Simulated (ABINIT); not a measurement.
CsH (Fm-3m), treated twice.

The database entry behind the starting cell differs from later determinations by our own check (0.1 to 0.3 % short, probably kX units), so it need not match the best structure at ambient conditions.

```
Cs H
1.0
     0.00000    3.18800    3.18800
     3.18800    0.00000    3.18800
     3.18800    3.18800    0.00000
Cs H
1 1
Cartesian
  0.0000 0.0000 0.0000
  3.1880 3.1880 3.1880
```

The cell and positions come from the Crystallography Open Database and are kept as given unless a step says otherwise. Spin-orbit coupling is left out unless a run names it.

The first (ABINIT, G0W0 on LDA, norm-conserving files, 4×4×4 mesh, 47 bands, screening to 106.1 eV, Godby-Needs plasmon pole) moved the gap on the mesh from 1.96 eV to 4.02 eV.

Q: What gap does the second give (ABINIT, evGW on LDA, norm-conserving files, 4×4×4 mesh, 47 bands, screening to 106.1 eV, Godby-Needs plasmon pole, carried to self-consistency)?

5.00 eV, that is +0.98 eV from the first. Updating W too weakens the screening and widens the gap further.

In the updated screening the q = 0 part is built from Kohn-Sham bands under a rigid shift, the other q from the quasiparticle levels.

The many-body steps are scalar-relativistic: spin-orbit coupling is not in them.

Wall times in the study that this comes from, which may hold more runs than are used here (ABINIT, LDA, CsH, 2 atoms, cutoff 31 Ha), all on 4 MPI ranks of Arm Neoverse N1, shared host:

| run | k-mesh | bands | screening cutoff | frequencies | runs | wall time |
| --- | --- | --- | --- | --- | --- | --- |
| SCF | 6×6×6 | – | – | – | 1 | 12 s |
| states at fixed density | 4×4×4 | 51 | – | – | 1 | 21 s |
| screening | 4×4×4 | 47 | 3.9 Ha | plasmon pole | 1 | 12 s |
| G0W0 self-energy | 4×4×4 | 47 | 3.9 Ha | plasmon pole | 1 | 8.8 s |
| screening, one cycle | 4×4×4 | 47 | 3.9 Ha | plasmon pole | 6 | 4.6 to 11 s each |
| evGW self-energy, one cycle | 4×4×4 | 47 | 3.9 Ha | plasmon pole | 3 | 56 to 57 s each |

Each time is that of one step. Some steps read the files of earlier runs, which need not all be listed here.

[Paths, hosts, dates, memory and timing lines, banners, echoed tables and standing remarks are left out of the program output.]

[Logs are printed without paths, hosts, clocks, repeated set-up lines and the standing remarks that a program may print on its own settings, such as how far it seeks lower states.]

[Runs of the session that timed out or met a known fault of the program may be left out.]

[Hosts, paths, dates, database ids (printed as entryN), source tags and the programs' standing remarks are cut or masked in the printed files.]

[G0W0 gaps are taken among the corrected bands and points alone; a level outside them can change the order at an edge.]

[Where the unnamed code stands beside ABINIT at settings called matched, ABINIT's density can come from a denser mesh and the files from another edition; pairs whose starting gaps differed by over 0.03 eV were left out, so agreement reads better than it is.]
